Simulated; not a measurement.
## CmPd3: how far a computed U hangs on its recipe

Aim: a Hubbard U for Cm in CmPd3 from linear response, and how it converges.

Program: an electronic-structure code. Level of theory: functionals named at each step; plane waves, U on orthogonalised atomic orbitals unless named otherwise, collinear spin, no spin–orbit coupling. Results are calculated unless marked as measured.

Most raw output is cut from this account.

In doubt: an open 5f shell, unless half filled, can sit in one of many states, so energies may not be the lowest and differences between runs may mislead.

**1. Set-up**

The structure is cubic, space group Pm-3m (No. 221). The conventional cell has a = 4.147 Å, b = 4.147 Å, c = 4.147 Å, α = 90.00°, β = 90.00°, γ = 90.00°. Cm has 12 Pd at 2.93 Å nearest. Nearest to Pd lie 4 Cm at 2.93 Å and 8 Pd at 2.93 Å. Farther neighbours are not listed.

For 5f shells spin–orbit coupling is as large as these effects and is left out here, so moments and couplings are those of a spin-only model.

**2. Choosing the state**

The response depends on the magnetic state, so a state is chosen first, with a typed U.

3 starts were run under PBE with U = 4.08 eV on Cm f, ortho-atomic projectors; the lowest per atom is taken, and its run is shown. Energies are taken at zero occupation width.

Contents of input.yaml:

```yaml
crystal:
  lattice:
    - [8.294, 0.0, 0.0]
    - [4.147, 4.147, 0.0]
    - [4.147, 0.0, 4.147]
  atoms:
    - { symbol: Cm, position: [0.0, 0.0, 0.0], spin: 7.0 }
    - { symbol: Cm, position: [0.5, 0.0, 0.0], spin: -7.0 }
    - { symbol: Pd, position: [0.5, 0.5, 0.5] }
    - { symbol: Pd, position: [0.0, 0.5, 0.5] }
    - { symbol: Pd, position: [0.0, 0.0, 0.5] }
    - { symbol: Pd, position: [0.5, 0.0, 0.5] }
    - { symbol: Pd, position: [0.0, 0.5, 0.0] }
    - { symbol: Pd, position: [0.5, 0.5, 0.0] }
magnetization:
  spin_polarized: true
kpoints:
  mp_grid: { grid: [9, 9, 9] }
hamiltonian:
  xc: pbe
  hubbard:
    sites: [{ species: Cm, l: f, u_eff: 4.08 }]
    projectors: ortho-atomic
scf:
  occupations: { method: fermi_dirac, width: 0.1 }
output:
  eigenvalues: true
```

On the command line:

```sh
$ dft run input.yaml --threads 4 --pin off --max-ram 10240MiB --backend cpu --events-out ev --progress --plain --runs-dir out
```

The job ended after 14 s (4 threads of Arm Neoverse V2, shared host; peak memory 1.2 GiB).

```
                         start  atoms        final state  energy (meV an atom)
                    parallel +      4      ferromagnetic                   5.3
  compensated q=(0,1/2,1/2) +−      8  antiferromagnetic                   2.3
compensated q=(1/2,1/2,1/2) +−      8  antiferromagnetic                   0.0
```

Spin moment in the sphere by atom:

```
atom  spin moment in the sphere (μB)
 Cm1                            6.81
 Cm2                           -6.81
 Pd3                            0.00
 Pd4                            0.00
 Pd5                            0.00
 Pd6                            0.00
 Pd7                            0.00
 Pd8                            0.00
```

Spin density of the compensated q=(0,1/2,1/2) +− start:

Spin density in the bc plane at fractional x = 0.000, with atoms of Cm and Pd within 0.2 Å of it.

Values in units of 1e0 e/Å³, 9 rows by 16 columns, each cell a mean:
```
 5.6  3.2  0.4  0.0  0.0  0.0 -0.2 -1.7 -5.6 -3.2 -0.4  0.0  0.0  0.0  0.2  1.7
 0.5  1.0  0.5  0.1  0.0  0.0  0.0 -0.1 -0.5 -1.0 -0.5 -0.1  0.0  0.0  0.0  0.1
 0.0  0.1  0.1  0.0  0.0  0.0  0.0  0.0  0.0 -0.1 -0.1  0.0  0.0  0.0  0.0  0.0
 0.0  0.0  0.0  0.0  0.0  0.0  0.0  0.0  0.0  0.0  0.0  0.0  0.0  0.0  0.0  0.0
 0.0  0.0  0.0  0.0  0.0  0.0  0.0  0.0  0.0  0.0  0.0  0.0  0.0  0.0  0.0  0.0
 0.0  0.0  0.0  0.0  0.0  0.0  0.0  0.0  0.0  0.0  0.0  0.0  0.0  0.0  0.0  0.0
 0.0  0.0  0.0  0.0  0.0 -0.1 -0.2 -0.1  0.0  0.0  0.0  0.0  0.0  0.1  0.2  0.1
 0.5  0.1  0.0  0.0  0.0 -0.3 -1.3 -1.8 -0.5 -0.1  0.0  0.0  0.0  0.3  1.3  1.8
 5.5  0.9  0.1  0.0  0.0 -0.1 -1.4 -6.2 -5.5 -0.9 -0.1  0.0  0.0  0.1  1.4  6.2
```
Columns run along b (8.3 Å), rows up along c (5.9 Å). Atoms in or near the plane, at fractional coordinates: Cm at (0.00, 0.00), Cm at (0.50, 0.00), Pd at (0.00, 0.50), Pd at (0.50, 0.50).

**3. PBE**

A run without U, to see what the plain functional makes of this start.

Changes to input.yaml since step 2:

```diff
@@ -6,4 +6,4 @@
   atoms:
-    - { symbol: Cm, position: [0.0, 0.0, 0.0], spin: 7.0 }
-    - { symbol: Cm, position: [0.5, 0.0, 0.0], spin: -7.0 }
+    - { symbol: Cm, position: [0.0, 0.0, 0.0], spin: 7.5 }
+    - { symbol: Cm, position: [0.5, 0.0, 0.0], spin: -7.5 }
     - { symbol: Pd, position: [0.5, 0.5, 0.5] }
@@ -17,8 +17,5 @@
 kpoints:
-  mp_grid: { grid: [9, 9, 9] }
+  mp_grid: { grid: [10, 10, 10] }
 hamiltonian:
   xc: pbe
-  hubbard:
-    sites: [{ species: Cm, l: f, u_eff: 4.08 }]
-    projectors: ortho-atomic
 scf:
```

The job ended after 20 s (4 threads; peak memory 1.2 GiB).

Read from the output:

```yaml
magnetization: 0 μB
final_state: antiferromagnetic
largest_moment: 6.662 μB
```

**4. PBE, one cell**

The cheapest recipe shifts the site in the one cell.

Changes to input.yaml since step 3:

```diff
@@ -17,5 +17,8 @@
 kpoints:
-  mp_grid: { grid: [10, 10, 10] }
+  mp_grid: { grid: [7, 7, 7] }
 hamiltonian:
   xc: pbe
+  hubbard:
+    sites: [{ species: Cm, l: f, u_eff: linear-response }]
+    projectors: ortho-atomic
 scf:
```

Wall time 33 s (4 threads); peak memory 1.1 GiB.

Site by site:

```
site  electrons  χ₀ (1/eV)  χ (1/eV)  U (eV)
 Cm1      7.227    -0.1472  -0.09929    3.28
 Cm2      7.227    -0.1472  -0.09929    3.28
```

For Cm1 the on-site elements alone give 1/χ₀ − 1/χ = 3.28 eV, the inverses of the full matrices 3.28 eV, and the program reports 3.28 eV. The state, moments and gap printed next belong to the closing SCF at this U.

Read from the output:

| Property | Result |
| --- | --- |
| magnetization | 0 μB |
| final state | antiferromagnetic |
| largest moment | 6.792 μB |

U on Cm is 3.28 eV. All images of the site are shifted together here, so the value is not converged.

**5. PBE, q-mesh 2×2×2**

A mesh of wavevectors stands for a supercell in which the shifted site is farther from its images.

Changes to input.yaml since step 4:

```diff
@@ -17,3 +17,3 @@
 kpoints:
-  mp_grid: { grid: [7, 7, 7] }
+  mp_grid: { grid: [8, 8, 8] }
 hamiltonian:
@@ -23,2 +23,3 @@
     projectors: ortho-atomic
+    lr: { qmesh: [2, 2, 2] }
 scf:
```

It took 5.7 min on 4 threads; peak memory 3 GiB.

The response of each shell:

```
site  electrons  χ₀ (1/eV)  χ (1/eV)  U (eV)
 Cm1      7.227    -0.1483  -0.09805    3.45
 Cm2      7.227    -0.1483  -0.09805    3.45
```

For Cm1 the on-site elements alone give 1/χ₀ − 1/χ = 3.45 eV, the inverses of the full matrices 3.45 eV, and the program reports 3.45 eV. The state, moments and gap printed next belong to the closing SCF at this U.

Numbers from this step:

| Item | Value |
| --- | --- |
| magnetization | 0 μB |
| final state | antiferromagnetic |
| largest moment | 6.797 μB |

U on Cm is 3.45 eV here against 3.28 eV (+5 %) in the run that differs in the way the response is sampled and in its k-mesh (PBE, one cell), at 11 times its CPU time.

**6. PBE, one cell**

This input is changed on purpose, to see how the response run answers a poor choice.

Changes to input.yaml since step 5:

```diff
@@ -17,3 +17,3 @@
 kpoints:
-  mp_grid: { grid: [8, 8, 8] }
+  mp_grid: { grid: [9, 9, 9] }
 hamiltonian:
@@ -23,5 +23,6 @@
     projectors: ortho-atomic
-    lr: { qmesh: [2, 2, 2] }
+    lr: { max_cycles: 5 }
 scf:
   occupations: { method: fermi_dirac, width: 0.1 }
+  max_iter: 100
 output:
```

Wall time 0.06 s (4 threads); peak memory 0.079 GiB.

The program refused the input before any cycle.

The program's message: “Error: inconsistent input (hamiltonian.hubbard.lr, hamiltonian.hubbard.sites[].u_eff, hamiltonian.hubbard.v[].v): tol/max_cycles/mixing control the self-consistent fixed-point loop, which the one-shot …”

The fault put into the input: cycles asked of a one-shot U.

**7. PBE, shifted q-mesh 2×2×2**

A mesh of wavevectors stands for a supercell in which the shifted site is farther from its images; shifted off q = 0, it leaves out the wavevector at which all images move together.

Changes to input.yaml since step 6:

```diff
@@ -17,3 +17,3 @@
 kpoints:
-  mp_grid: { grid: [9, 9, 9] }
+  mp_grid: { grid: [8, 8, 8] }
 hamiltonian:
@@ -23,6 +23,5 @@
     projectors: ortho-atomic
-    lr: { max_cycles: 5 }
+    lr: { qmesh: [2, 2, 2], qmesh_shift: [0.5, 0.5, 0.5] }
 scf:
   occupations: { method: fermi_dirac, width: 0.1 }
-  max_iter: 100
 output:
```

Elapsed: 15 min, on 4 threads; peak memory 8.1 GiB; 59 min of CPU time.

The response of each shell:

```
site  electrons  χ₀ (1/eV)  χ (1/eV)  U (eV)
 Cm1      7.227    -0.1485  -0.09806    3.47
 Cm2      7.227    -0.1485  -0.09806    3.47
```

For Cm1 the on-site elements alone give 1/χ₀ − 1/χ = 3.47 eV, the inverses of the full matrices 3.47 eV, and the program reports 3.47 eV. The state, moments and gap printed next belong to the closing SCF at this U.

This step gave:

| Quantity | Value |
| --- | --- |
| magnetization | 0 μB |
| final state | antiferromagnetic |
| largest moment | 6.797 μB |

U on Cm is 3.47 eV here against 3.45 eV (+0.4 %) in the run that differs in the way the response is sampled alone (PBE, q-mesh 2×2×2), at 2.6 times its CPU time. Only one of the two values carries the program's interpolation, which is part of the difference.

**8. PBE, one cell, self-consistent**

The one-shot value comes from a state without U, which may be far from the corrected one. Cycling feeds each U back until it stands.

Changes to input.yaml since step 7:

```diff
@@ -17,3 +17,3 @@
 kpoints:
-  mp_grid: { grid: [8, 8, 8] }
+  mp_grid: { grid: [7, 7, 7] }
 hamiltonian:
@@ -21,5 +21,5 @@
   hubbard:
-    sites: [{ species: Cm, l: f, u_eff: linear-response }]
+    sites: [{ species: Cm, l: f, u_eff: self-consistent }]
     projectors: ortho-atomic
-    lr: { qmesh: [2, 2, 2], qmesh_shift: [0.5, 0.5, 0.5] }
+    lr: { max_cycles: 12 }
 scf:
```

It took 83 s on 4 threads; peak memory 1.1 GiB; 5.4 min of CPU time.

U by cycle:

```
cycle  U put in (eV)  largest change (eV)
    1              0                  3.3
    2           3.28                 0.39
    3           2.88                0.038
    4           2.92               0.0037
```

Site by site:

```
site  electrons  χ₀ (1/eV)  χ (1/eV)  U (eV)
 Cm1      7.138   -0.06126  -0.05196    2.92
 Cm2      7.138   -0.06126  -0.05196    2.92
```

For Cm1 the on-site elements alone give 1/χ₀ − 1/χ = 2.92 eV, the inverses of the full matrices 2.92 eV, and the program reports 2.92 eV. The state, moments and gap printed next belong to the closing SCF at this U.

Numbers from this step:

| Property | Result |
| --- | --- |
| magnetization | 0 μB |
| final state | antiferromagnetic |
| largest moment | 6.783 μB |

U on Cm is 2.92 eV here against 3.28 eV (-11 %) in the run that differs in self-consistency alone (PBE, one cell), at 2.6 times its CPU time. Both come from one cell, whose images are shifted too.

**9. PBE, q-mesh 2×2×2, atomic projectors**

The orbitals on which electrons are counted define U, so another set of projectors gives another number.

Changes to input.yaml since step 8:

```diff
@@ -17,3 +17,3 @@
 kpoints:
-  mp_grid: { grid: [7, 7, 7] }
+  mp_grid: { grid: [8, 8, 8] }
 hamiltonian:
@@ -21,5 +21,5 @@
   hubbard:
-    sites: [{ species: Cm, l: f, u_eff: self-consistent }]
-    projectors: ortho-atomic
-    lr: { max_cycles: 12 }
+    sites: [{ species: Cm, l: f, u_eff: linear-response }]
+    projectors: atomic
+    lr: { qmesh: [2, 2, 2] }
 scf:
```

Wall time 5.2 min (4 threads); peak memory 3 GiB; 20 min of CPU time.

Site by site:

```
site  electrons  χ₀ (1/eV)  χ (1/eV)  U (eV)
 Cm1      7.312    -0.1772   -0.1196    2.72
 Cm2      7.312    -0.1772   -0.1196    2.72
```

For Cm1 the on-site elements alone give 1/χ₀ − 1/χ = 2.72 eV, the inverses of the full matrices 2.72 eV, and the program reports 2.72 eV. The state, moments and gap printed next belong to the closing SCF at this U.

This step gave:

```
magnetization  : 0 μB
final state    : antiferromagnetic
largest moment : 6.786 μB
```

U on Cm is 2.72 eV here against 3.45 eV (-21 %) in the run that differs in the projectors alone (PBE, q-mesh 2×2×2), at 0.90 times its CPU time.

**10. PBE, q-mesh 2×2×2, D4 dispersion**

A mesh of wavevectors stands for a supercell in which the shifted site is farther from its images. Changed on purpose: D4 dispersion.

Changes to input.yaml since step 9:

```diff
@@ -22,4 +22,5 @@
     sites: [{ species: Cm, l: f, u_eff: linear-response }]
-    projectors: atomic
+    projectors: ortho-atomic
     lr: { qmesh: [2, 2, 2] }
+  dispersion: d4
 scf:
```

Wall time 5.2 min (4 threads); peak memory 3 GiB; 21 min of CPU time.

Site by site:

```
site  electrons  χ₀ (1/eV)  χ (1/eV)  U (eV)
 Cm1      7.227    -0.1483  -0.09805    3.45
 Cm2      7.227    -0.1483  -0.09805    3.45
```

For Cm1 the on-site elements alone give 1/χ₀ − 1/χ = 3.45 eV, the inverses of the full matrices 3.45 eV, and the program reports 3.45 eV. The state, moments and gap printed next belong to the closing SCF at this U.

Numbers from this step:

```yaml
magnetization: 0 μB
final_state: antiferromagnetic
largest_moment: 6.797 μB
```

U on Cm is 3.45 eV here against 3.45 eV (+0.0 %) in the run that differs in the settings alone (PBE, q-mesh 2×2×2), at 0.91 times its CPU time.

**11. PBE, supercell ×2**

An explicit supercell repeats the cell in place of a mesh of wavevectors.

Changes to input.yaml since step 10:

```diff
@@ -23,4 +23,3 @@
     projectors: ortho-atomic
-    lr: { qmesh: [2, 2, 2] }
-  dispersion: d4
+    lr_supercell: 2
 scf:
```

Run time: 0.72 s. Hardware: 4 threads; peak memory 0.2 GiB.

The program refused the input before any cycle.

The program's message: “Error: memory limit exceeded: the `scf loop` phase of `linear-response N=2 supercell reference` needs 10.59 GiB against the run's memory maximum of 10.00 GiB; largest carriers: wavefunctions 4.08 GiB, …”

**12. Comparison**

1 further run (PBE, q-mesh 2×2×2, self-consistent) did not converge, ran out of time or was refused, and is not shown.

```
                                 run    k-mesh  state of the response  U(Cm) (eV)  largest moment at that U (μB)  CPU time
                                 PBE  10×10×10                      -           0                           6.66      76 s
                       PBE, one cell     7×7×7           chosen order        3.28                           6.79   2.1 min
                   PBE, q-mesh 2×2×2     8×8×8           chosen order        3.45                           6.80    23 min
           PBE, shifted q-mesh 2×2×2     8×8×8           chosen order        3.47                           6.80    59 min
      PBE, one cell, self-consistent     7×7×7           chosen order        2.92                           6.78   5.4 min
PBE, q-mesh 2×2×2, atomic projectors     8×8×8           chosen order        2.72                           6.79    20 min
    PBE, q-mesh 2×2×2, D4 dispersion     8×8×8           chosen order        3.45                           6.80    21 min
```

**13. Summary of results**

| Item | Value |
| --- | --- |
| U(Cm), one-shot value on the finest mesh | 3.47 eV |
| U(Cm), self-consistent (one cell) | 2.92 eV |
| range of U(Cm) over these recipes | 2.72 to 3.47 eV |

In words: Linear response puts U for Cm in CmPd3 at 3.5 eV (PBE, shifted q-mesh 2×2×2), and the recipes tried spread from 2.7 to 3.5 eV. The cheapest one-shot value (PBE, one cell) is 3.28 eV and that on the finest mesh (PBE, shifted q-mesh 2×2×2) 3.47 eV, -5 % apart, at 28 times the CPU time. Iterating U to self-consistency took 4 cycles and ends at 2.92 eV, against 3.28 eV in one shot on the same sampling. The magnetic states on which the responses were measured: chosen order; 3 starts finished among the 3 run to choose the order. For 5f shells spin–orbit coupling is as large as these effects and is left out here, so moments and couplings are those of a spin-only model.

2 further runs of the session are left out of this account and of its counts and ranges: runs hit by known faults of a program or its files, repeats, responses too ill-conditioned to give a U, cells squeezed past sense, harmless faults, or fits whose shells could not be counted again from the structure.

[Logs and program files are shortened in this print: banners, set-up blocks, solver, clock and traceback lines can be left out without a mark of their own.]

[Logs are printed without paths, hosts, clocks, repeated set-up lines and the standing remarks that a program may print on its own settings, such as how far it seeks lower states.]

[Hosts, paths, dates, database ids (printed as entryN), source tags and the programs' standing remarks are cut or masked in the printed files.]

[Where a cell is said to come from a database of computed structures, the database is the Materials Project.]
